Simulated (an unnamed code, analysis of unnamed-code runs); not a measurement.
# Mg_Al (−1) in a 72-atom cell of AlN (P6_3mc), part 2 of 2

Wanted: the geometry of Mg_Al at charge −1 in AlN (P6_3mc), and the states that it brings. We take a cell of 72 host atoms with 1 Al taken out and 1 Mg put in.

unnamed code; plane-wave PAW DFT, PBE; relaxation and single points of a defect supercell at fixed charge in a uniform background.

So far: The starting structure; Relaxation, PBE.

## 3. Levels and charges at this geometry

Level of this step: plane-wave PAW DFT, PBE; single point of a charged defect supercell on the structure relaxed with PBE; PAW set soft_1 (unnamed code).

Defect states can disperse in a cell of this size, so the energy is taken again at a 2×2×2 shifted mesh, on the relaxed structure. This run also reports how far each state near the gap is spread.

The sampling is now a 2×2×2 shifted mesh.

Contents of qm1.point/input.yaml:

```yaml
crystal:
  checkpoint: "../qm1.relax_smeared.run"
  host: checkpoint
total_charge: -1
basis:
  ecutwfc: 420
  xc_grid: 2
hamiltonian:
  xc: pbe
  pseudopotentials: { kind: paw, paw: { folder: soft_1 } }
kpoints:
  mp_grid: { grid: [2, 2, 2], shift: [0.5, 0.5, 0.5] }
scf:
  occupations: { method: fermi_dirac, width: 0.01 }
  max_iter: 80
output:
  forces: true
  eigenvalues: true
  charged_corrections:
    epsilon: [4.49, 4.49, 4.72]
    static_epsilon: [8.15, 8.15, 9.65]
    defect_position: [0.444444, 0.555556, 0.499618]
  eigenstates: { localisation: true }
  populations: true
  band_densities: [{ bands: [v1, v1] }, { bands: [c1, c1] }]
  write_density: true
  write_potential: true
  volumetric_format: npy
  elf: true
checkpoint:
  read: "../qm1.relax_smeared.run"
  write: "../qm1.point.run"
  compress: false
  write_wavefunctions: false
  write_every: 100000
```

Started as:

```console
dft run input.yaml --threads 4 --pin off --max-ram 7536MiB --backend cpu --events-out ev --progress --plain --runs-dir out
```

Numbers of over 12 decimals in the logs are rounded to 6 here.

The program printed:

```text
[...]
Warning: the atoms were moved onto the symmetric positions of the space group found under crystal.symmetry.tolerance 1.0e-5 (fractional; [...]
Warning: crystal.symmetry: narrowed to the stabiliser of the k-point mesh — unitary ops 6 → 2; [...]
crystal.checkpoint: the structure is that of <dir>, a `relax` run, at its step 6: its result, under pbe at a charge of -1 e; 72 atoms read, 0 with a starting moment; crystal.structure_sha256 for this input is
[...]
Crystal: 72 atoms, lattice volume = 766.132 Å³
Basis set: ecut = 420 eV, 14913 PW (Γ), exchange–correlation on 128×128×144 points (8 copies of the dense FFT grid, shifted against one another)
Bands: 220, of which v1, the nominal top of the filled ones, is band 148 counted from 1 (147 counted from 0)
Symmetry: 2 space group operations
k-points: 3 of 8 (time reversal used)
[...]
iter 1 solved again at ethr=3.54e-5 eV; its pass at ethr=3.10e-3 eV (dr2=1.05e-1 eV) is discarded
[...]
SCF iter   7: F=-34649.282563 eV  HF=-34649.282563 eV  |F-HF|=8.32e-9  |Δ(HF+E_count)|=   1.93e-7  Δρ=2.08e-6  dr2=3.04e-8  ethr=3.38e-11  ⟨swp⟩=11.0  Hψ=4123  notcnv=0
SCF 1 converged in 7 iterations: F = -34649.282563 eV  dr2 = 3.04e-8
[...]
SCF converged after 7 iterations
Free energy (F): -34649.282563 eV
[...]
Internal energy: -34649.282563 eV  (E = F + TS)
E sigma→0 (E₀):  -34649.282563 eV
Fermi energy:    9.356966 eV
[...]
--- Forces (eV/Å), atoms counted from 1 ---
  atom   1  Al     0.00082164     0.00132787     0.07834922
  atom   2  Al     0.01073379    -0.01018203     0.07072342
  [... 8 atoms left out ...]
  atom  11  N      0.05008511     0.02793520    -0.03214906
  [... 1 atom left out ...]
  atom  13  Al    -0.01521775    -0.00981590     0.06427201
  [... 19 atoms left out ...]
  atom  33  Al    -0.01272874     0.00734894     0.05871895
  atom  34  Mg    -0.00073570     0.00042476     0.06289136
  atom  35  N     -0.04698178     0.02712494    -0.03181303
  [... 1 atom left out ...]
  atom  37  Al     0.01722103    -0.00994257     0.06423985
  [... 2 atoms left out ...]
  atom  40  N     -0.00151027     0.00087195    -0.17947084
  atom  41  Al     0.00106097    -0.01611594     0.05863805
  [... 1 atom left out ...]
  atom  43  N      0.00084996    -0.05734257    -0.03214906
  [... 1 atom left out ...]
  atom  45  Al     0.00089195     0.01808691     0.06427201
  [... 27 atoms left out ...]
  max |Σ_I F_I| component: 1.20e-4 eV/Å
[...]
F Makov-Payne    = n/a  (the rows are of the electrons' constant alone; dft place-levels tells what screens the charge)
[...]
--- Band table (eV) ---
[...]
[... further k-points left out ...]
--- Löwdin populations: 72 sites ---
  site symbol       q [e]
     0     Al      1.9363
     1     Al      1.9577
  [... 8 atoms left out ...]
    10      N      6.1646
  [... 1 atom left out ...]
    12     Al      1.9599
  [... 19 atoms left out ...]
    32     Al      1.9605
    33     Mg      8.3813
    34      N      6.1646
  [... 1 atom left out ...]
    36     Al      1.9599
  [... 2 atoms left out ...]
    39      N      6.1509
    40     Al      1.9605
  [... 1 atom left out ...]
    42      N      6.1646
  [... 1 atom left out ...]
    44     Al      1.9599
  [... 27 atoms left out ...]
  spilling = 0.007761 (of n_electrons = 296.000000)
--- Band densities, each state counted as filled ---
  window                                       electrons  max residual (eV)  cut levels
  bands: [v1, v1]                               2.000000            8.9e-10           0
  bands: [c1, c1]                               2.000000             1.9e-4           0
```

Run time: 34 s. Hardware: 4 threads of Arm Neoverse V2, shared host; peak memory 2.5 GiB; 2.2 min of CPU time.

In the SCF lines HF is the Harris–Foulkes energy and dr2 the Hartree energy of the density residual, in eV; the loop may stop once dr2 is under the threshold and the program's other checks hold. Hψ counts applications of the Hamiltonian.

Under PBE at a 2×2×2 shifted mesh the largest force component on this structure is 0.18 eV/Å, so it isn't at rest in these settings.

States next to the filling edge at the first k-point, on the run's own zero (eigenstates.tsv). The participation number counts the atoms that a state is spread over, of 72; bands count from 0.

```
spin  band  energy (eV)  occupation  participation  largest share on  share
both   142        6.552        2.00           30.1               N43   0.08
both   143        6.568        2.00           30.7               N43   0.10
both   144        6.600        2.00           37.9               N43   0.05
both   145        6.729        2.00           27.4               N11   0.13
both   146        6.970        2.00           11.4               N11   0.16
both   147        7.000        2.00           10.4               N40   0.23
both   148       12.153        0.00           68.1              Al22   0.02
both   149       12.180        0.00           66.0                N8   0.02
both   150       12.224        0.00           65.5               N23   0.03
both   151       12.468        0.00           63.4              Al22   0.03
both   152       12.525        0.00           63.2              Al29   0.03
```

Under PBE at the first k-point of a 2×2×2 shifted mesh, the highest filled state is spread over 10 of 72 atoms, and the lowest empty one, 5.15 eV above it, is spread over 68 of 72 atoms.

Valence electrons by atom (Löwdin), nearest atoms first, with the excess over far atoms of the same element, which can also hold differences between inequivalent host sites (the log counts sites from 0):

```
atom  distance from the centre (Å)  electrons  excess
Mg34                          0.01      8.381       -
 N35                          2.03      6.165   0.143
 N43                          2.03      6.165   0.143
 N11                          2.03      6.165   0.143
 N40                          2.06      6.151   0.129
Al37                          3.10      1.960   0.026
Al33                          3.10      1.960   0.026
Al45                          3.10      1.960   0.026
```

Smooth density of the highest filled band in the ac plane at fractional y = 0.556, through the centre, with atoms of Al and N and Mg within 0.45 Å of it.

Values in Å⁻³, 13 rows by 16 columns, each cell a mean:
```
0.00 0.00 0.00 0.00 0.00 0.00 0.00 0.00 0.00 0.00 0.00 0.00 0.00 0.00 0.00 0.00
0.00 0.00 0.00 0.00 0.00 0.00 0.00 0.00 0.00 0.00 0.00 0.00 0.00 0.00 0.00 0.00
0.00 0.00 0.00 0.00 0.00 0.01 0.04 0.05 0.01 0.00 0.00 0.00 0.00 0.00 0.00 0.00
0.00 0.00 0.00 0.00 0.00 0.01 0.07 0.17 0.02 0.00 0.00 0.00 0.01 0.00 0.00 0.00
0.00 0.00 0.00 0.00 0.00 0.01 0.07 0.16 0.03 0.00 0.00 0.00 0.00 0.00 0.00 0.00
0.00 0.00 0.00 0.00 0.00 0.00 0.01 0.02 0.00 0.00 0.00 0.00 0.00 0.00 0.00 0.00
0.00 0.00 0.00 0.01 0.02 0.02 0.01 0.01 0.01 0.01 0.01 0.00 0.00 0.00 0.00 0.00
0.00 0.00 0.00 0.00 0.02 0.02 0.00 0.00 0.01 0.01 0.00 0.00 0.00 0.00 0.00 0.00
0.00 0.00 0.00 0.00 0.00 0.00 0.00 0.00 0.00 0.00 0.00 0.00 0.00 0.00 0.00 0.00
0.00 0.01 0.00 0.00 0.00 0.00 0.00 0.01 0.00 0.00 0.00 0.00 0.01 0.00 0.00 0.00
0.00 0.01 0.01 0.00 0.00 0.00 0.01 0.02 0.01 0.00 0.00 0.01 0.01 0.01 0.00 0.00
0.00 0.00 0.00 0.00 0.00 0.00 0.00 0.00 0.00 0.00 0.00 0.00 0.00 0.00 0.00 0.00
0.00 0.00 0.00 0.00 0.00 0.00 0.00 0.00 0.00 0.00 0.00 0.00 0.00 0.00 0.00 0.00
```
Columns run along a (9.4 Å), rows up along c (10.0 Å). Atoms in or near the plane, at fractional coordinates: Al at (0.11, 0.50), N at (0.11, 0.19), Al at (0.11, 0.00), N at (0.11, 0.69), Mg at (0.44, 0.50), N at (0.44, 0.19), Al at (0.44, 0.00), N at (0.44, 0.71), Al at (0.78, 0.50), N at (0.78, 0.19), Al at (0.78, 0.00), N at (0.78, 0.69).

Smooth density of the lowest empty band in the ac plane at fractional y = 0.556, through the centre, with atoms of Al and N and Mg within 0.45 Å of it.

Values in units of 1e-2 Å⁻³, 13 rows by 16 columns, each cell a mean:
```
0.1 0.2 0.2 0.1 0.0 0.1 0.1 0.1 0.1 0.1 0.1 0.1 0.2 0.1 0.1 0.1
0.4 0.5 0.5 0.2 0.1 0.1 0.1 0.1 0.1 0.1 0.2 0.3 0.4 0.3 0.2 0.3
0.4 0.2 0.2 0.2 0.2 0.1 0.1 0.1 0.1 0.3 0.4 0.2 0.1 0.2 0.5 0.7
0.2 1.7 1.2 0.1 0.2 0.1 0.6 1.2 0.3 0.2 0.2 0.5 1.7 0.6 0.2 0.3
0.1 0.8 0.6 0.1 0.2 0.1 0.3 0.5 0.1 0.2 0.2 0.3 0.8 0.4 0.1 0.2
0.4 0.2 0.2 0.3 0.2 0.1 0.0 0.0 0.1 0.2 0.3 0.2 0.1 0.2 0.3 0.4
0.2 0.1 0.1 0.1 0.1 0.0 0.0 0.0 0.1 0.1 0.1 0.1 0.1 0.1 0.2 0.2
0.1 0.2 0.2 0.1 0.0 0.0 0.0 0.0 0.1 0.1 0.0 0.1 0.2 0.1 0.1 0.1
0.4 0.2 0.2 0.2 0.2 0.1 0.1 0.1 0.2 0.3 0.3 0.2 0.1 0.2 0.3 0.4
0.2 0.4 0.3 0.2 0.2 0.1 0.2 0.3 0.2 0.4 0.3 0.2 0.4 0.2 0.3 0.5
0.2 1.7 1.1 0.1 0.2 0.1 0.8 1.5 0.4 0.1 0.1 0.6 1.8 0.7 0.1 0.1
0.2 0.2 0.2 0.2 0.2 0.2 0.1 0.2 0.2 0.3 0.3 0.2 0.3 0.2 0.3 0.3
0.5 0.1 0.1 0.2 0.1 0.2 0.1 0.1 0.3 0.4 0.3 0.2 0.1 0.2 0.4 0.5
```
Columns run along a (9.4 Å), rows up along c (10.0 Å). Atoms in or near the plane, at fractional coordinates: Al at (0.11, 0.50), N at (0.11, 0.19), Al at (0.11, 0.00), N at (0.11, 0.69), Mg at (0.44, 0.50), N at (0.44, 0.19), Al at (0.44, 0.00), N at (0.44, 0.71), Al at (0.78, 0.50), N at (0.78, 0.19), Al at (0.78, 0.00), N at (0.78, 0.69).

Electrostatic potential energy in the ac plane at fractional y = 0.556, through the centre, with atoms of Al and N and Mg within 0.45 Å of it. With pseudopotentials it is smooth inside the atoms' cores, unlike the true potential.

Ten even steps from '0' (-40 eV) to '9' (11 eV), each cell a mean:
```
86897799977986899868986899
97667899987667999986668999
99889999999889999998889999
99999999999999999999999999
99999988899999988899999888
89778977897558877898789877
86114887883005887873037877
95003899994016999971017999
98547999999779999996469999
98778999999889999998789999
86776899985226999976767999
77998799971003899868986899
86897799972004899878986899
97667899997558999986668999
99889999999999999998889999
99999999999999999999999999
99999988899999988899999888
89778977898779877898789877
86114887884116887873037878
95003899983005999971017999
98447999997458999996469999
98778999998778999998789999
86776899986776899976767999
77997799977997799868986899
```
Columns run along a (9.4 Å; values clipped at the 3rd and 97th percentile), rows up along c (10.0 Å). Atoms in or near the plane, at fractional coordinates: Al at (0.11, 0.50), N at (0.11, 0.19), Al at (0.11, 0.00), N at (0.11, 0.69), Mg at (0.44, 0.50), N at (0.44, 0.19), Al at (0.44, 0.00), N at (0.44, 0.71), Al at (0.78, 0.50), N at (0.78, 0.19), Al at (0.78, 0.00), N at (0.78, 0.69).

From the caveats of place-levels on the PBE run of this state at a 2×2×2 shifted mesh, each cut to its opening words:

- charge −1: it parts from the run at its places by a charge that spreads by about 1.9 Å along one vector (1.4 Å or more is wide), by its potential at epsilon [4.49, 4.49, [...]

## 4. What came out

| Quantity | Value |
| --- | --- |
| charge | −1 |
| total moment | none, the run has no spin polarisation |
| energy gained in the first finished relaxation of this state as set up | 2.51 eV, from the randomly displaced start |
| largest displacement from the ideal sites | 0.15 Å |
| neighbours of Mg34 | N 2.03, N 2.03, N 2.03, N 2.08, N 3.09, Al 3.09, Al 3.09, Al 3.09, Al 3.11, Al 3.11, Al 3.11, Al 3.13, Al 3.13, Al 3.13 Å |
| move of Mg34 off its site | 0.01 Å |
| highest filled state at the first k-point | spread over 10 of 72 atoms |
| lowest empty state at the first k-point | 5.15 eV above it, spread over 68 of 72 atoms |

At charge −1 the cell relaxes by 2.51 eV from its start (a figure that depends in part on that start) in its first finished relaxation; after the last one (PBE) atoms stand up to 0.15 Å from the ideal sites; at the first k-point the highest filled state is spread over 10 of 72 atoms and the lowest empty one lies 5.15 eV above it. place-levels (PBE) holds charge −1 at 0 μB. The energy fell by 2.512 eV from the randomly displaced start; against the sites as typed, N40 ends farthest off, by 0.15 Å. Against a neutral run at the same places, place-levels reads the difference in charge as wide (1.93 Å where it is widest against the cell, wide from 1.41 Å); the carrier so read can be that of either run. Keep in mind: PBE makes the gap too small and tends to spread out bound carriers; force components of up to 0.18 eV/Å remain in a run at the final settings.

[Logs are printed without paths, hosts, clocks, repeated set-up lines and the standing remarks that a program may print on its own settings, such as how far it seeks lower states.]

[Hosts, paths, dates, database ids (printed as entryN), source tags and the programs' standing remarks are cut or masked in the printed files.]

[A defect's name tells the site on which it was built; relaxed atoms can leave that site.]

[For some hosts the program warned that the k-mesh of the response run may be too coarse for force constants and the static dielectric constant; such warnings are not shown here.]
